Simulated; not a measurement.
**C (Fd-3m): B_C-B_C, q = 0**

How does the lattice of C (Fd-3m) respond to B_C-B_C at charge 0, and which states lie at the filling edge? The model is a cell of 64 host atoms with 2 B put on sites of the host.

Program: an electronic-structure code. Level of theory: plane-wave PAW DFT, r2SCAN; relaxation and single points of a defect supercell. Results are calculated unless marked as measured.

## 1. Set-up

The cell holds 64 atoms: 62 C and 2 B. Cell: a = 7.120 Å, b = 7.120 Å, c = 7.120 Å, α = 90.0°, β = 90.0°, γ = 90.0°. It derives from C (space group Fd-3m). Nearest the centre at fractional (0.438, 0.438, 0.562): B16 at 0.77 Å, B57 at 0.77 Å, C61 at 1.94 Å, C27 at 1.94 Å, C42 at 1.94 Å, C12 at 1.94 Å, C38 at 1.94 Å, C23 at 1.94 Å.

Structure file:

```xyz
64
Lattice="7.1203 0.0000 0.0000 0.0000 7.1203 0.0000 0.0000 0.0000 7.1203" Properties=species:S:1:pos:R:3 pbc="T T T"
C     0.0000    0.0000    0.0000
C     0.0000    1.7801    1.7801
C     1.7801    0.0000    1.7801
C     1.7801    1.7801    0.0000
C     0.8900    0.8900    0.8900
C     0.8900    2.6701    2.6701
C     2.6701    0.8900    2.6701
C     2.6701    2.6701    0.8900
C     0.0000    0.0000    3.5602
C     0.0000    1.7801    5.3403
C     1.7801    0.0000    5.3403
C     1.7801    1.7801    3.5602
C     0.8900    0.8900    4.4502
C     0.8900    2.6701    6.2303
C     2.6701    0.8900    6.2303
B     2.6701    2.6701    4.4502
C     0.0000    3.5602    0.0000
C     0.0000    5.3403    1.7801
C     1.7801    3.5602    1.7801
C     1.7801    5.3403    0.0000
C     0.8900    4.4502    0.8900
C     0.8900    6.2303    2.6701
C     2.6701    4.4502    2.6701
C     2.6701    6.2303    0.8900
C     0.0000    3.5602    3.5602
C     0.0000    5.3403    5.3403
C     1.7801    3.5602    5.3403
C     1.7801    5.3403    3.5602
C     0.8900    4.4502    4.4502
C     0.8900    6.2303    6.2303
C     2.6701    4.4502    6.2303
C     2.6701    6.2303    4.4502
C     3.5602    0.0000    0.0000
C     3.5602    1.7801    1.7801
C     5.3403    0.0000    1.7801
C     5.3403    1.7801    0.0000
C     4.4502    0.8900    0.8900
C     4.4502    2.6701    2.6701
C     6.2303    0.8900    2.6701
C     6.2303    2.6701    0.8900
C     3.5602    0.0000    3.5602
C     3.5602    1.7801    5.3403
C     5.3403    0.0000    5.3403
C     5.3403    1.7801    3.5602
C     4.4502    0.8900    4.4502
C     4.4502    2.6701    6.2303
C     6.2303    0.8900    6.2303
C     6.2303    2.6701    4.4502
C     3.5602    3.5602    0.0000
C     3.5602    5.3403    1.7801
C     5.3403    3.5602    1.7801
C     5.3403    5.3403    0.0000
C     4.4502    4.4502    0.8900
C     4.4502    6.2303    2.6701
C     6.2303    4.4502    2.6701
C     6.2303    6.2303    0.8900
B     3.5602    3.5602    3.5602
C     3.5602    5.3403    5.3403
C     5.3403    3.5602    5.3403
C     5.3403    5.3403    3.5602
C     4.4502    4.4502    4.4502
C     4.4502    6.2303    6.2303
C     6.2303    4.4502    6.2303
C     6.2303    6.2303    4.4502
```

The host's dielectric constants go in as inputs: 5.88 for the electrons alone, 5.88 with the ions, computed on the host (DFPT, PBEsol, on the r2SCAN cell), and a cell off the functional's own equilibrium shifts the ionic part.

The cell's shortest repeat is 7.1 Å.

## 2. Relaxing the atoms, r2SCAN

Random displacements of about 0.05 Å break the site symmetry at the start, so that the relaxation can reach a distorted minimum if there is one. Forces are taken at the zone centre alone.

File q0.relax_smeared/input.yaml:

```yaml
crystal:
  lattice:
    - [3.56017302, 0.0, 0.0]
    - [0.0, 3.56017302, 0.0]
    - [0.0, 0.0, 3.56017302]
  atoms:
    - { symbol: C, position: [0.0, 0.0, 0.0] }
    - { symbol: C, position: [0.0, 0.5, 0.5] }
    - { symbol: C, position: [0.5, 0.0, 0.5] }
    - { symbol: C, position: [0.5, 0.5, 0.0] }
    - { symbol: C, position: [0.25, 0.25, 0.25] }
    - { symbol: C, position: [0.25, 0.75, 0.75] }
    - { symbol: C, position: [0.75, 0.25, 0.75] }
    - { symbol: C, position: [0.75, 0.75, 0.25] }
  supercell: [2, 2, 2]
  defects:
    - { substitution: { at: 56, symbol: B } }
    - { substitution: { at: 15, symbol: B } }
basis:
  ecutwfc: 500
  xc_grid: 2
hamiltonian:
  xc: r2scan
kpoints:
  mp_grid: { grid: [1, 1, 1] }
scf:
  occupations: { method: fermi_dirac, width: 0.01 }
  max_iter: 60
output:
  forces: true
  charged_corrections:
    epsilon: 5.88
    static_epsilon: 5.88
    defect_position: [0.4375, 0.4375, 0.5625]
relax:
  f_tol: 0.01
  max_steps: 80
  random_displacement: { amplitude: 0.05, seed: 1518 }
checkpoint:
  write: "../q0.relax_smeared.run"
  compress: false
  write_wavefunctions: true
  write_every: 100000
```

Launch:

```sh
$ dft run input.yaml --threads 4 --pin off --max-ram 9420MiB --backend cpu --events-out ev --progress --plain --runs-dir out
```

Numbers of over 12 decimals in the logs are rounded to 6 here.

What it wrote:

```text
[... repeated set-up lines and file paths are left out, and long positions are rounded to six places ...]
Engine: dft, aarch64-unknown-linux-gnu
Pseudopotentials: kind: paw
Pseudopotential: C, paw, valence charge 4, recommended cutoff 500 eV (meta_gga), C.paw
Pseudopotential: B, paw, valence charge 3, recommended cutoff 500 eV (meta_gga), B.paw
Functional definition: r2SCAN
  parameter k0 = 0.174
  parameter k1 = 0.065
  parameter a1 = 4.9479
  exchange = r2scan_x(k0 = k0, k1 = k1, a1 = a1)
  correlation = r2scan_c
Crystal: 64 atoms, lattice volume = 360.997 Å³
Basis set: ecut = 500 eV, 9093 PW (Γ), exchange–correlation on 108×108×108 points (8 copies of the dense FFT grid, shifted against one another)
Bands: 191, of which v1, the nominal top of the filled ones, is band 127 counted from 1 (126 counted from 0)
Symmetry: 1 space group operations
k-points: 1
Non-local potential: C, projectors of the file, l = 0: 2, l = 1: 2, l = 2: 1
Non-local potential: B, projectors of the file, l = 0: 2, l = 1: 2, l = 2: 1
PAW form: soft (Blöchl's): semilocal exchange-correlation on the pseudo side does not see the compensation charge
PAW frozen core: C, regenerated for the run's functional (the file was generated under x = pbe(κ = 0.804, μ = 0.219515), c = pbe(β = 0.066725))
PAW frozen core: B, regenerated for the run's functional (the file was generated under x = pbe(κ = 0.804, μ = 0.219515), c = pbe(β = 0.066725))
PAW one-centre angular grid: C, 302 points (default); XC on 239 of its mesh's 2573 points in the sphere
PAW one-centre angular grid: B, 302 points (default); XC on 160 Gauss nodes
Initial density: superposition of atomic densities (neutral atoms: chi_scale 0, normalization atom), corrected by the library's trained network
Initial wavefunctions: pseudopotential atomic-orbital guess
Functional: x = r2scan, c = r2scan; τ floored in thin density (d = 2e-4 eV/Å³)
SCF iter   1: F=—  HF=-15895.670985 eV  |F-HF|=—  |Δ(HF+E_count)|=         —  Δρ=1.50e-2  dr2=7.43e-1  dr2_τ=1.31e1  ethr=1.77e-3  ⟨swp⟩=6.0  Hψ=854  notcnv=0  defer=38
preconditioner: auto → Resta (q_TF=auto, 2.573 Å⁻¹)  ε∞=4.0  [insulator: Δε(μ)=0.156 eV  Ē_g=17.997 eV  σ=0.010 eV  W_gap=1.00  n_scr=92 (ndim 8)  ℏωp=31.1 eV  f_vac=0.000  D(μ)=0.17/eV (n_scr^D=0)  ε∞_Penn≈4.0]
SCF iter   2: F=—  HF=-15897.441309 eV  |F-HF|=—  |Δ(HF+E_count)|=    1.77e0  Δρ=7.03e-3  dr2=1.27e-1  dr2_τ=1.39e-2  ethr=2.93e-4  ⟨swp⟩=2.0  Hψ=333  notcnv=0  defer=58
SCF iter   3: F=—  HF=-15897.439513 eV  |F-HF|=—  |Δ(HF+E_count)|=   1.80e-3  Δρ=4.87e-3  dr2=5.18e-2  dr2_τ=3.30e-3  ethr=5.00e-5  ⟨swp⟩=3.0  Hψ=190  notcnv=0  defer=58
SCF iter   4: F=—  HF=-15897.438665 eV  |F-HF|=—  |Δ(HF+E_count)|=   8.48e-4  Δρ=1.99e-3  dr2=1.54e-2  dr2_τ=1.02e-3  ethr=2.04e-5  ⟨swp⟩=2.0  Hψ=222  notcnv=0  defer=58
SCF iter   5: F=—  HF=-15897.437588 eV  |F-HF|=—  |Δ(HF+E_count)|=   1.08e-3  Δρ=6.26e-4  dr2=1.15e-3  dr2_τ=2.07e-4  ethr=6.05e-6  ⟨swp⟩=2.0  Hψ=140  notcnv=0  defer=58
SCF iter   6: F=—  HF=-15897.437622 eV  |F-HF|=—  |Δ(HF+E_count)|=   3.41e-5  Δρ=3.27e-4  dr2=3.29e-4  dr2_τ=1.06e-5  ethr=4.54e-7  ⟨swp⟩=2.0  Hψ=222  notcnv=0  defer=58
SCF iter   7: F=—  HF=-15897.437625 eV  |F-HF|=—  |Δ(HF+E_count)|=   2.85e-6  Δρ=5.47e-5  dr2=4.91e-6  dr2_τ=5.03e-7  ethr=1.29e-7  ⟨swp⟩=2.0  Hψ=140  notcnv=0  defer=58
SCF iter   8: F=-15897.437626 eV  HF=-15897.437628 eV  |F-HF|=1.43e-6  |Δ(HF+E_count)|=   3.10e-6  Δρ=2.74e-5  dr2=2.35e-6  dr2_τ=1.29e-7  ethr=9.84e-10  ⟨swp⟩=4.0  Hψ=556  notcnv=0
SCF 1 converged in 8 iterations: F = -15897.437626 eV  dr2 = 2.35e-6
  greatest PAW one-centre occupation: 0.670 electrons in one spin orbital (limit 2), on the C atom at site 41 (counted from 0), in its partial waves of l = 0
relax step   1: F+E_penalty+E_count = -15897.43762628 eV  Δ(F+E_penalty+E_count) = +0.000e0 eV  max|allowed force component| = 5.554e0 eV/Å  Δτ_max = 0.0000 Å  (8 SCF iters, dr2 threshold 2.50e-6 eV, accepted)
[... the SCF cycles and remarks between the steps are left out from here to the last step ...]
relax step   2: F+E_penalty+E_count = -15900.90736871 eV  Δ(F+E_penalty+E_count) = -3.470e0 eV  max|allowed force component| = 2.883e0 eV/Å  Δτ_max = 0.0720 Å  (6 SCF iters, dr2 threshold 1.00e-4 eV, accepted)
relax step   3: F+E_penalty+E_count = -15902.02973304 eV  Δ(F+E_penalty+E_count) = -1.122e0 eV  max|allowed force component| = 1.073e0 eV/Å  Δτ_max = 0.1435 Å  (5 SCF iters, dr2 threshold 1.00e-4 eV, accepted)
relax step   4: F+E_penalty+E_count = -15902.11803222 eV  Δ(F+E_penalty+E_count) = -8.830e-2 eV  max|allowed force component| = 7.225e-1 eV/Å  Δτ_max = 0.0427 Å  (5 SCF iters, dr2 threshold 1.00e-4 eV, accepted)
relax step   5: F+E_penalty+E_count = -15902.18473920 eV  Δ(F+E_penalty+E_count) = -6.671e-2 eV  max|allowed force component| = 1.010e-1 eV/Å  Δτ_max = 0.0187 Å  (4 SCF iters, dr2 threshold 7.24e-5 eV, accepted)
relax step   6: F+E_penalty+E_count = -15902.18822294 eV  Δ(F+E_penalty+E_count) = -3.484e-3 eV  max|allowed force component| = 3.213e-2 eV/Å  Δτ_max = 0.0087 Å  (5 SCF iters, dr2 threshold 6.38e-7 eV, accepted)
relax step   7: F+E_penalty+E_count = -15902.18852101 eV  Δ(F+E_penalty+E_count) = -2.981e-4 eV  max|allowed force component| = 1.513e-2 eV/Å  Δτ_max = 0.0014 Å  (4 SCF iters, accepted)
SCF iter   1: F=—  HF=-15902.188530 eV  |F-HF|=—  |Δ(HF+E_count)|=         —  Δρ=1.10e-4  dr2=7.12e-5  dr2_τ=1.31e-5  ethr=1.63e-7  ⟨swp⟩=4.0  Hψ=434  notcnv=0  defer=57
SCF iter   2: F=—  HF=-15902.188546 eV  |F-HF|=—  |Δ(HF+E_count)|=   1.62e-5  Δρ=4.46e-5  dr2=5.99e-6  dr2_τ=4.39e-7  ethr=2.80e-8  ⟨swp⟩=2.0  Hψ=243  notcnv=0  defer=57
SCF iter   3: F=—  HF=-15902.188545 eV  |F-HF|=—  |Δ(HF+E_count)|=   1.08e-6  Δρ=1.39e-5  dr2=5.02e-7  dr2_τ=1.66e-8  ethr=2.36e-9  ⟨swp⟩=2.0  Hψ=217  notcnv=0  defer=57
SCF iter   4: F=-15902.188545 eV  HF=-15902.188545 eV  |F-HF|=1.82e-12  |Δ(HF+E_count)|=   7.48e-8  Δρ=1.70e-6  dr2=6.72e-9  dr2_τ=5.98e-10  ethr=3.94e-11  ⟨swp⟩=5.0  Hψ=577  notcnv=0
SCF 8 converged in 4 iterations: F = -15902.188545 eV  dr2 = 6.72e-9
relax step   8: F+E_penalty+E_count = -15902.18854484 eV  Δ(F+E_penalty+E_count) = -2.383e-5 eV  max|allowed force component| = 3.856e-3 eV/Å  Δτ_max = 0.0011 Å  (4 SCF iters, accepted)
NSCF: frozen V_eff on 1 k-points
the band table was solved once a step of the walk had ended and its energy, with any forces and stress, was formed, with the checks that follow a solve (976 applications of the Hamiltonian). They found nothing against the state; [...]
iter 1 solved again at ethr=2.65e-12 eV; its pass at ethr=3.10e-3 eV (dr2=6.74e-9 eV) is discarded
SCF iter   1: F=—  HF=-15902.188545 eV  |F-HF|=—  |Δ(HF+E_count)|=         —  Δρ=1.70e-6  dr2=6.73e-9  dr2_τ=5.99e-10  ethr=2.65e-12  ⟨swp⟩=1.0  Hψ=531  notcnv=0
SCF iter   2: F=-15902.188545 eV  HF=-15902.188545 eV  |F-HF|=5.60e-10  |Δ(HF+E_count)|=  7.22e-10  Δρ=9.43e-7  dr2=1.85e-9  dr2_τ=7.89e-11  ethr=2.65e-12  ⟨swp⟩=3.0  Hψ=351  notcnv=0
SCF 9 converged in 2 iterations: F = -15902.188545 eV  dr2 = 1.85e-9
NSCF: frozen V_eff on 1 k-points
the band table was solved once a step of the walk had ended and its energy, with any forces and stress, was formed, with the checks that follow a solve (666 applications of the Hamiltonian). They found nothing against the state; [...]
SCF converged after 2 iterations
Free energy (F): -15902.188545 eV
Harris-Foulkes:  -15902.188545 eV  (|F-HF|=5.60e-10)
Internal energy: -15902.188545 eV  (E = F + TS)
E sigma→0 (E₀):  -15902.188545 eV
Fermi energy:    14.159724 eV
--- Per-component energies (eV) ---
  E_band       = 992.039977
  E_kinetic    = 5857.577496
  E_local      = -3876.796595  (includes V_loc(G=0)·N_el)
  E_nonlocal   = 1656.965385
  E_hartree    = 876.036880
  E_xc         = -3042.082727
  E_vxc        = -4199.642376  (∫ρ·V_xc dr)
  E_paw        = -6409.863904  (= ΣΔE_a)
  E_vpaw       = -419.363885  (= ΣTr[D̂ρ^β])
  E_aug_tail   = 0.000260  (compensation charges beyond the density's cutoff)
  E_vtau       = 221.225825  (kinetic-family band-sum trace: ∫τ·v_τ [+ j·A + Jᵃ·Aᵃ] dr)
  E_ewald      = -10962.452484
  E_core_change = -1.572856  (= ΣΔE_core)
  E_smearing   = -0.000000  (= −TS)
  E_closure    = -0.000000  (closes the sum)
  Σ components = -15902.188545   (vs F -15902.188545, Δ=0.00e0)
--- Forces (eV/Å), atoms counted from 1 ---
  atom   1  C     -0.00120004    -0.00065615     0.00053725
  atom   2  C      0.00025749    -0.00211968     0.00180097
  [... 9 atoms left out ...]
  atom  12  C     -0.00010752     0.00020568     0.00016142
  [... 3 atoms left out ...]
  atom  16  B      0.00148299     0.00151187    -0.00279053
  [... 6 atoms left out ...]
  atom  23  C      0.00124666    -0.00045728     0.00035915
  [... 3 atoms left out ...]
  atom  27  C      0.00010740    -0.00036480    -0.00006023
  [... 1 atom left out ...]
  atom  29  C     -0.00037011     0.00077516    -0.00046997
  [... 1 atom left out ...]
  atom  31  C     -0.00067606    -0.00053575    -0.00019295
  [... 6 atoms left out ...]
  atom  38  C      0.00002349     0.00044719     0.00051374
  [... 3 atoms left out ...]
  atom  42  C     -0.00087204     0.00041689    -0.00039494
  [... 14 atoms left out ...]
  atom  57  B     -0.00278078    -0.00253029     0.00289686
  [... 3 atoms left out ...]
  atom  61  C     -0.00002900    -0.00046255     0.00029184
  [... 3 atoms left out ...]
  max |Σ_I F_I| component: 2.43e-3 eV/Å
--- Band table (eV) ---
  k-point 0: bands = ["-9.3634", "-7.0798", "-7.0797", "-7.0201", [... 183 left out ...] "24.6147", "24.6998", "24.7396", "24.7396"]
--- Relaxed structure (8 steps of the walk, 8 accepted, 0 SCFs on fresh bases) ---
  F+E_penalty+E_count = -15902.18854484 eV   max|allowed force component| = 3.856e-3 eV/Å
  atoms:
    - { symbol: C, position: [0.001161, 0.000614, -0.000430] }
    - { symbol: C, position: [0.000362, 0.250490, 0.248896] }
    [... 9 atoms left out ...]
    - { symbol: C, position: [0.249426, 0.248878, 0.493167] }
    [... 3 atoms left out ...]
    - { symbol: B, position: [0.361914, 0.361368, 0.638821] }
    [... 6 atoms left out ...]
    - { symbol: C, position: [0.368858, 0.626457, 0.373724] }
    [... 3 atoms left out ...]
    - { symbol: C, position: [0.249425, 0.507018, 0.751307] }
    [... 1 atom left out ...]
    - { symbol: C, position: [0.124027, 0.626573, 0.625954] }
    [... 1 atom left out ...]
    - { symbol: C, position: [0.374779, 0.626577, 0.876705] }
    [... 6 atoms left out ...]
    - { symbol: C, position: [0.627001, 0.368317, 0.373721] }
    [... 3 atoms left out ...]
    - { symbol: C, position: [0.507565, 0.248879, 0.751306] }
    [... 14 atoms left out ...]
    - { symbol: B, position: [0.514520, 0.513975, 0.486204] }
    [... 3 atoms left out ...]
    - { symbol: C, position: [0.627002, 0.626459, 0.631862] }
    [... 3 atoms left out ...]
```

Run time: 58 s. Hardware: 4 threads of Arm Neoverse N1, shared host; peak memory 0.66 GiB.

Step by step:

| step | energy less that of the first step (eV) | largest force component (eV/Å) |
| --- | --- | --- |
| 1 | 0.0000 | 5.5537 |
| 2 | -3.4697 | 2.8826 |
| 3 | -4.5921 | 1.0734 |
| 4 | -4.6804 | 0.7225 |
| 5 | -4.7471 | 0.1010 |
| 6 | -4.7506 | 0.0321 |
| 7 | -4.7509 | 0.0151 |
| 8 | -4.7509 | 0.0039 |

The atoms that moved most (Å, from the sites as typed, ahead of the random displacement, the mean shift of all atoms taken out):

| atom | dx | dy | dz | length |
| --- | --- | --- | --- | --- |
| B57 | 0.098 | 0.098 | -0.098 | 0.170 |
| B16 | -0.098 | -0.098 | 0.098 | 0.170 |
| C23 | -0.049 | 0.009 | -0.009 | 0.051 |
| C42 | 0.049 | -0.009 | 0.009 | 0.050 |
| C27 | -0.009 | 0.049 | 0.009 | 0.050 |
| C38 | 0.009 | -0.049 | -0.009 | 0.050 |
| C12 | -0.009 | -0.009 | -0.049 | 0.050 |
| C61 | 0.009 | 0.009 | 0.049 | 0.050 |

The largest force component ends at 0.0039 eV/Å, within the tolerance of 0.01 eV/Å. The energy fell by 4.75 eV, counted from the randomly displaced start.

The atoms nearest to the centre after the run:

```
atom  distance (Å)
 B16         0.937
 B57         0.945
 C12         1.960
 C27         1.961
 C23         1.964
 C42         1.965
 C38         1.967
 C61         1.968
```

[end of part 1 of 2]

[Logs are printed without paths, hosts, clocks, repeated set-up lines and the standing remarks that a program may print on its own settings, such as how far it seeks lower states.]

[Hosts, paths, dates, database ids (printed as entryN), source tags and the programs' standing remarks are cut or masked in the printed files.]

[A defect's name tells the site on which it was built; relaxed atoms can leave that site.]

[For some hosts the program warned that the k-mesh of the response run may be too coarse for force constants and the static dielectric constant; such warnings are not shown here.]
